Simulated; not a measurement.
# What other settings do to the phonons of Li3ClO (Pm-3m)

Which inputs matter for the phonons of Li3ClO (Pm-3m), and which break the run?

Program: an electronic-structure code. Level of theory: DFT PBEsol, scalar-relativistic, plane waves, PAW. Results are calculated unless marked as measured.

Most raw output is cut from this account.

## 1. Set-up

It takes space group Pm-3m (No. 221, cubic). Conventional cell: a = 3.840 Å, b = 3.840 Å, c = 3.840 Å, α = 90.00°, β = 90.00°, γ = 90.00°. Nearest to Li lie 2 O at 1.92 Å and 8 Li at 2.71 Å and 4 Cl at 2.71 Å. Nearest to Cl lie 12 Li at 2.71 Å. Nearest to O lie 6 Li at 1.92 Å. Farther neighbours and most contacts between anions are not listed.

## 2. Zone-centre response

The cell comes from relaxations at this level that are not shown. The zone centre comes first: it holds the modes that light can see, as far as symmetry allows. The response to a homogeneous field gives the Born charges and the dielectric tensor, and its change with displacement the Raman tensors.

File input.yaml:

```yaml
crystal:
  lattice:
    - [3.8395491852, 0.0, 0.0]
    - [0.0, 3.8395491852, 0.0]
    - [0.0, 0.0, 3.8395491852]
  atoms:
    - { symbol: Li, position: [0.0, 0.5, 0.5] }
    - { symbol: Li, position: [0.5, 0.0, 0.5] }
    - { symbol: Li, position: [0.5, 0.5, 0.0] }
    - { symbol: Cl, position: [0.0, 0.0, 0.0] }
    - { symbol: O, position: [0.5, 0.5, 0.5] }
kpoints:
  mp_grid: { grid: [6, 6, 6] }
hamiltonian:
  xc: pbesol
scf:
  occupations: { method: fixed }
output:
  eigenvalues: true
phonons:
  method: dfpt
  dielectric: true
  rigid_motions: translations
  raman: true
```

The run is started by

```console
$ dft run input.yaml --threads 4 --pin off --max-ram 7168MiB --backend cpu --events-out ev --progress --plain --runs-dir out
```

Wall time 44 s (4 threads of Arm Neoverse V2, shared host); peak memory 0.77 GiB.

Numbers from this step:

```yaml
gap_on_the_k_mesh: 4.748 eV
volume_per_atom: 11.32 Å³
sum_rule_residual_before_enforcement: 3.03e-4 eV/Å²
miss_of_the_charge_sum_rule: 2.93e-4 e
estimated_error_of_the_dielectric_tensor: 0.007284
estimated_error_of_the_born_charges: 0.007901 e
point_group: m-3m
highest_optical_mode_at_the_zone_centre_no_lo_to_term: 557.6 cm⁻¹
lowest_optical_zone_centre_mode: 151.1 cm⁻¹
mean_high_frequency_dielectric_constant: 3.235
largest_born_charge_third_of_the_trace: -2.022 e
mean_static_dielectric_constant: 15.30
top_of_the_zone_centre_spectrum_with_the_field: 650.2 cm⁻¹
```

Without the LO-TO term. Patterns of degenerate modes are one choice out of their space. The modes at Γ (shares of kinetic energy by element, %):

| mode | frequency (cm⁻¹) | symmetry | Li % | Cl % | O % |
| --- | --- | --- | --- | --- | --- |
| 1 | 0.0 | acoustic | 29 | 49 | 22 |
| 2 | 0.0 | acoustic | 29 | 49 | 22 |
| 3 | 0.0 | acoustic | 29 | 49 | 22 |
| 4 | 151.1 | T1u | 45 | 48 | 8 |
| 5 | 151.1 | T1u | 45 | 48 | 8 |
| 6 | 151.1 | T1u | 45 | 48 | 8 |
| 7 | 223.8 | T2u | 100 | 0 | 0 |
| 8 | 223.8 | T2u | 100 | 0 | 0 |
| 9 | 223.8 | T2u | 100 | 0 | 0 |
| 10 | 372.1 | T1u | 46 | 3 | 50 |
| 11 | 372.1 | T1u | 46 | 3 | 50 |
| 12 | 372.1 | T1u | 46 | 3 | 50 |
| 13 | 557.6 | T1u | 80 | 0 | 20 |
| 14 | 557.6 | T1u | 80 | 0 | 20 |
| 15 | 557.6 | T1u | 80 | 0 | 20 |

Displacements in mode 4 (151.1 cm⁻¹), the largest set to 1:
```
Li1 -0.19 -0.40 -1.00
Li2 -0.29 -0.26 -1.00
Li3 -0.29 -0.40 -0.64
Cl4  0.20  0.29  0.71
O5  -0.12 -0.17 -0.42
```

Displacements in mode 9 (223.8 cm⁻¹), the largest set to 1:
```
Li1  0.00  0.22  1.00
Li2  0.16  0.00 -1.00
Li3 -0.16 -0.22  0.00
Cl4  0.00  0.00  0.00
O5   0.00  0.00  0.00
```

Before it was imposed, the acoustic sum rule was missed by 3.0e-4 eV/Å² and the charge sum rule by 2.9e-4 e. Small misses are needed for a sound result but don't prove that mesh and cutoff are converged. The lowest optical mode is real, 151 cm⁻¹.

## 3. Response at finite wavevector

Stability and thermal properties need the whole zone. Linear response on a 2×2×2 q mesh gives force constants as far as a supercell of that size would, and the tensors from the zone-centre run are typed in so that the long-range dipole term is interpolated apart.

input.yaml, the sections that differ from step 2:

```yaml
phonons:
  method: dfpt
  qmesh: [2, 2, 2]
  temperatures: { t_max: 1000, t_step: 50 }
  qpath:
    path:
      - [[0.0, 0.0, 0.0], [0.0, 0.5, 0.0], [0.5, 0.5, 0.0], [0.0, 0.0, 0.0], [0.5, 0.5, 0.5], [0.0, 0.5, 0.0]]
      - [[0.5, 0.5, 0.5], [0.5, 0.5, 0.0]]
    npoints: 10
  non_analytic_term:
    high_frequency_dielectric_tensor: [[3.2354, 0.0, 0.0], [0.0, 3.2354, 0.0], [0.0, 0.0, 3.2354]]
    born_effective_charges:
      - { species: Li, tensor: [[0.9944, 0.0, 0.0], [0.0, 1.1469, 0.0], [0.0, 0.0, 1.1469]] }
      - { species: Li, tensor: [[1.1469, 0.0, 0.0], [0.0, 0.9944, 0.0], [0.0, 0.0, 1.1469]] }
      - { species: Li, tensor: [[1.1469, 0.0, 0.0], [0.0, 1.1469, 0.0], [0.0, 0.0, 0.9944]] }
      - { species: Cl, tensor: [[-1.2662, 0.0, 0.0], [0.0, -1.2662, 0.0], [0.0, 0.0, -1.2662]] }
      - { species: O, tensor: [[-2.0219, 0.0, 0.0], [0.0, -2.0219, 0.0], [0.0, 0.0, -2.0219]] }
    source: "zone-centre run at this cell"
# crystal, kpoints, hamiltonian, scf, output: as in step 2
```

Elapsed: 32 s, on 4 threads; peak memory 0.46 GiB.

Numbers from this step:

```
sum-rule residual before enforcement                    : 2.94e-4 eV/Å²
lowest frequency on the path                            : 0 cm⁻¹
highest frequency on the path or at a solved wavevector : 656.7 cm⁻¹
mean frequency                                          : 309.2 cm⁻¹
Debye temperature (second moment)                       : 652 K
logarithmic mean frequency                              : 262.4 cm⁻¹
lowest mode on the q mesh (acoustic modes at Γ apart)   : 44.81 cm⁻¹
zero-point energy per atom                              : 57.5 meV
heat capacity at 300 K                                  : 20.30 J/(mol atoms K)
vibrational entropy at 300 K                            : 21.81 J/(mol atoms K)
```

Frequencies (cm⁻¹) solved at each irreducible wavevector; negative means imaginary. Frequencies by wavevector, by row:

| q in reciprocal lattice units | star | mode 1 | mode 2 | mode 3 | mode 4 | mode 13 | mode 14 | mode 15 |
| --- | --- | --- | --- | --- | --- | --- | --- | --- |
| 0 0 0 | 1 | 0 | 0 | 0 | 151.1 | 557.6 | 557.6 | 557.6 |
| 0 0 -0.5 | 3 | 127.2 | 127.2 | 157.7 | 157.7 | 554.4 | 554.4 | 564 |
| 0 -0.5 -0.5 | 3 | 64.2 | 119.9 | 119.9 | 123.3 | 489.4 | 551.5 | 620 |
| -0.5 -0.5 -0.5 | 1 | 44.8 | 44.8 | 44.8 | 146.6 | 445.8 | 445.8 | 656.7 |

Symmetry leaves 4 wavevectors to solve. The lowest mode among them, the acoustic zeros apart, lies at q = (-0.5, -0.5, -0.5) and is real, 44.8 cm⁻¹.

## 4. Test: the unrelaxed cell

The change under test: the unrelaxed cell. Away from rest the second derivatives are not those of a minimum. Against the base run the input also has its own field response in place of the typed tensors and a cap on SCF iterations.

File input.yaml:

```yaml
crystal:
  lattice:
    - [3.908337, 0.0, 0.0]
    - [0.0, 3.908337, 0.0]
    - [0.0, 0.0, 3.908337]
  atoms:
    - { symbol: Li, position: [0.0, 0.5, 0.5] }
    - { symbol: Li, position: [0.5, 0.0, 0.5] }
    - { symbol: Li, position: [0.5, 0.5, 0.0] }
    - { symbol: Cl, position: [0.0, 0.0, 0.0] }
    - { symbol: O, position: [0.5, 0.5, 0.5] }
kpoints:
  mp_grid: { grid: [6, 6, 6] }
hamiltonian:
  xc: pbesol
scf:
  occupations: { method: fixed }
  max_iter: 50
output:
  eigenvalues: true
phonons:
  method: dfpt
  dielectric: true
  rigid_motions: translations
  qmesh: [2, 2, 2]
  temperatures: { t_max: 1000, t_step: 50 }
  qpath:
    path:
      - [[0.0, 0.0, 0.0], [0.0, 0.5, 0.0], [0.5, 0.5, 0.0], [0.0, 0.0, 0.0], [0.5, 0.5, 0.5], [0.0, 0.5, 0.0]]
      - [[0.5, 0.5, 0.5], [0.5, 0.5, 0.0]]
    npoints: 10
```

Run time: 49 s. Hardware: 4 threads; peak memory 0.62 GiB.

The run finished. A setting was moved off its sound value on purpose, so it serves as a test and not as the result.

The fault put into the input: phonons at the unrelaxed input cell.

## 5. Test: shifted k mesh

The change under test: shifted k mesh. A shifted mesh samples other points and can lower the symmetry. Against the base run the input also has its own field response in place of the typed tensors.

input.yaml, the sections that differ from step 4:

```yaml
crystal:
  lattice:
    - [3.8395491852, 0.0, 0.0]
    - [0.0, 3.8395491852, 0.0]
    - [0.0, 0.0, 3.8395491852]
  atoms:
    - { symbol: Li, position: [0.0, 0.5, 0.5] }
    - { symbol: Li, position: [0.5, 0.0, 0.5] }
    - { symbol: Li, position: [0.5, 0.5, 0.0] }
    - { symbol: Cl, position: [0.0, 0.0, 0.0] }
    - { symbol: O, position: [0.5, 0.5, 0.5] }
kpoints:
  mp_grid: { grid: [6, 6, 6], shift: [0.5, 0.5, 0.5] }
scf:
  occupations: { method: fixed }
# hamiltonian, output, phonons: as in step 4
```

Run time: 24 s. Hardware: 4 threads; peak memory 0.51 GiB.

Numbers from this step:

| Item | Value |
| --- | --- |
| gap on the k-mesh | 5.254 eV |
| sum-rule residual before enforcement | 3.34e-4 eV/Å² |
| miss of the charge sum rule | 0.001572 e |
| estimated error of the dielectric tensor | 0.008001 |
| estimated error of the Born charges | 0.008554 e |
| mean high-frequency dielectric constant | 3.236 |
| largest Born charge (third of the trace) | -2.021 e |
| mean static dielectric constant | 15.29 |
| top of the zone-centre spectrum with the field | 650.1 cm⁻¹ |
| lowest mode on the q mesh (acoustic modes at Γ apart) | 44.84 cm⁻¹ |

Frequencies (cm⁻¹) solved at each irreducible wavevector; negative means imaginary. Frequencies by wavevector, by row:

| q in reciprocal lattice units | star | mode 1 | mode 2 | mode 3 | mode 4 | mode 13 | mode 14 | mode 15 |
| --- | --- | --- | --- | --- | --- | --- | --- | --- |
| 0 0 0 | 1 | 0 | 0 | 0 | 151.1 | 557.6 | 557.6 | 557.6 |
| 0 0 -0.5 | 3 | 127.2 | 127.2 | 157.7 | 157.7 | 554.4 | 554.4 | 564 |
| 0 -0.5 -0.5 | 3 | 64.3 | 119.9 | 119.9 | 123.4 | 489.4 | 551.5 | 620 |
| -0.5 -0.5 -0.5 | 1 | 44.8 | 44.8 | 44.8 | 146.6 | 445.8 | 445.8 | 656.7 |

Without the LO-TO term. Patterns of degenerate modes are one choice out of their space. The modes at Γ (shares of kinetic energy by element, %):

(Unchanged from step 2.)

With shifted k mesh the modes on the same q mesh, paired by rank, move by less than 0.1 cm⁻¹.

## 6. Test: Methfessel-Paxton smearing 0.05 eV

The change under test: Methfessel-Paxton smearing 0.05 eV. Smearing changes how the states near the Fermi level or the gap screen a displacement. Against the base run the input also has no typed dielectric and Born tensors.

input.yaml, as its differences from that of step 5:

```diff
@@ -12,3 +12,3 @@
 kpoints:
-  mp_grid: { grid: [6, 6, 6], shift: [0.5, 0.5, 0.5] }
+  mp_grid: { grid: [6, 6, 6] }
 hamiltonian:
@@ -16,3 +16,3 @@
 scf:
-  occupations: { method: fixed }
+  occupations: { method: methfessel_paxton, width: 0.05 }
 output:
@@ -21,4 +21,2 @@
   method: dfpt
-  dielectric: true
-  rigid_motions: translations
   qmesh: [2, 2, 2]
```

It took 35 s on 4 threads; peak memory 0.48 GiB; 2.2 min of CPU time.

This step gave:

- gap on the k-mesh: 4.748 eV
- sum-rule residual before enforcement: 2.92e-4 eV/Å²
- miss of the charge sum rule: 6.17e-6 e
- mean high-frequency dielectric constant: 3.235
- largest Born charge (third of the trace): -2.022 e
- top of the zone-centre spectrum with the field: 650.2 cm⁻¹
- lowest mode on the q mesh (acoustic modes at Γ apart): 44.81 cm⁻¹

Frequencies (cm⁻¹) solved at each irreducible wavevector; negative means imaginary. Frequencies by wavevector, by row:

| q in reciprocal lattice units | star | mode 1 | mode 2 | mode 3 | mode 4 | mode 13 | mode 14 | mode 15 |
| --- | --- | --- | --- | --- | --- | --- | --- | --- |
| 0 0 0 | 1 | 0 | 0 | 0 | 151.1 | 557.6 | 557.6 | 557.6 |
| 0 0 -0.5 | 3 | 127.2 | 127.2 | 157.7 | 157.7 | 554.4 | 554.4 | 564 |
| 0 -0.5 -0.5 | 3 | 64.2 | 119.9 | 119.9 | 123.3 | 489.4 | 551.5 | 620 |
| -0.5 -0.5 -0.5 | 1 | 44.8 | 44.8 | 44.8 | 146.6 | 445.8 | 445.8 | 656.7 |

Without the LO-TO term. Patterns of degenerate modes are one choice out of their space. Modes at Γ, with each element's share of the kinetic energy:

(Unchanged from step 2.)

With Methfessel-Paxton smearing 0.05 eV the modes on the same q mesh, paired by rank, move by less than 0.1 cm⁻¹. The gap is many times the width, so the smearing changes the occupations by next to nothing.

## 7. Test: Gaussian smearing 0.3 eV

The change under test: Gaussian smearing 0.3 eV. Smearing changes how the states near the Fermi level or the gap screen a displacement. Against the base run the input also has no typed dielectric and Born tensors.

input.yaml, as its differences from that of step 6:

```diff
@@ -16,3 +16,3 @@
 scf:
-  occupations: { method: methfessel_paxton, width: 0.05 }
+  occupations: { method: gaussian, width: 0.3 }
 output:
```

It took 34 s on 4 threads; peak memory 0.46 GiB.

This step gave:

```yaml
sum_rule_residual_before_enforcement: 2.94e-4 eV/Å²
miss_of_the_charge_sum_rule: 6.24e-6 e
```

Frequencies (cm⁻¹) solved at each irreducible wavevector; negative means imaginary. Frequencies by wavevector, by row:

| q in reciprocal lattice units | star | mode 1 | mode 2 | mode 3 | mode 4 | mode 13 | mode 14 | mode 15 |
| --- | --- | --- | --- | --- | --- | --- | --- | --- |
| 0 0 0 | 1 | 0 | 0 | 0 | 151.1 | 557.6 | 557.6 | 557.6 |
| 0 0 -0.5 | 3 | 127.2 | 127.2 | 157.7 | 157.7 | 554.4 | 554.4 | 564 |
| 0 -0.5 -0.5 | 3 | 64.2 | 119.9 | 119.9 | 123.3 | 489.4 | 551.5 | 620 |
| -0.5 -0.5 -0.5 | 1 | 44.8 | 44.8 | 44.8 | 146.6 | 445.8 | 445.8 | 656.7 |

Without the LO-TO term. Patterns of degenerate modes are one choice out of their space. The modes at Γ (shares of kinetic energy by element, %):

(Unchanged from step 2.)

With Gaussian smearing 0.3 eV the modes on the same q mesh, paired by rank, move by less than 0.1 cm⁻¹. The gap is many times the width, so the smearing changes the occupations by next to nothing.

## 8. What came out

```yaml
highest_optical_mode_at_the_zone_centre_no_lo_to_term_base: 558 cm⁻¹
lowest_optical_zone_centre_mode_base: 151 cm⁻¹
highest_optical_mode_at_the_zone_centre_no_lo_to_term_shifted_k_mesh: 558 cm⁻¹
lowest_optical_zone_centre_mode_shifted_k_mesh: 151 cm⁻¹
highest_optical_mode_at_the_zone_centre_no_lo_to_term_methfessel_paxton_smearing_0p05_ev: 558 cm⁻¹
lowest_optical_zone_centre_mode_methfessel_paxton_smearing_0p05_ev: 151 cm⁻¹
highest_optical_mode_at_the_zone_centre_no_lo_to_term_gaussian_smearing_0p3_ev: 558 cm⁻¹
lowest_optical_zone_centre_mode_gaussian_smearing_0p3_ev: 151 cm⁻¹
```

In words: Of the tests that ran, the largest move (60.4 cm⁻¹) comes with the unrelaxed cell. With the unrelaxed cell the modes on the same q mesh, paired by rank, move by up to 60.4 cm⁻¹, and the result is not to be trusted. With shifted k mesh the modes on the same q mesh, paired by rank, move by less than 0.1 cm⁻¹. With Methfessel-Paxton smearing 0.05 eV the modes on the same q mesh, paired by rank, move by less than 0.1 cm⁻¹. The gap is many times the width, so the smearing changes the occupations by next to nothing. With Gaussian smearing 0.3 eV the modes on the same q mesh, paired by rank, move by less than 0.1 cm⁻¹. The gap is many times the width, so the smearing changes the occupations by next to nothing. The q mesh stands for a supercell only 7.7 Å across, so branches between the solved wavevectors are rough. These are harmonic frequencies at zero temperature: anharmonic shifts, linewidths and thermal expansion are left out.

[Logs are printed without paths, hosts, clocks, repeated set-up lines and the standing remarks that a program may print on its own settings, such as how far it seeks lower states.]

[Hosts, paths, dates, database ids (printed as entryN), source tags and the programs' standing remarks are cut or masked in the printed files.]
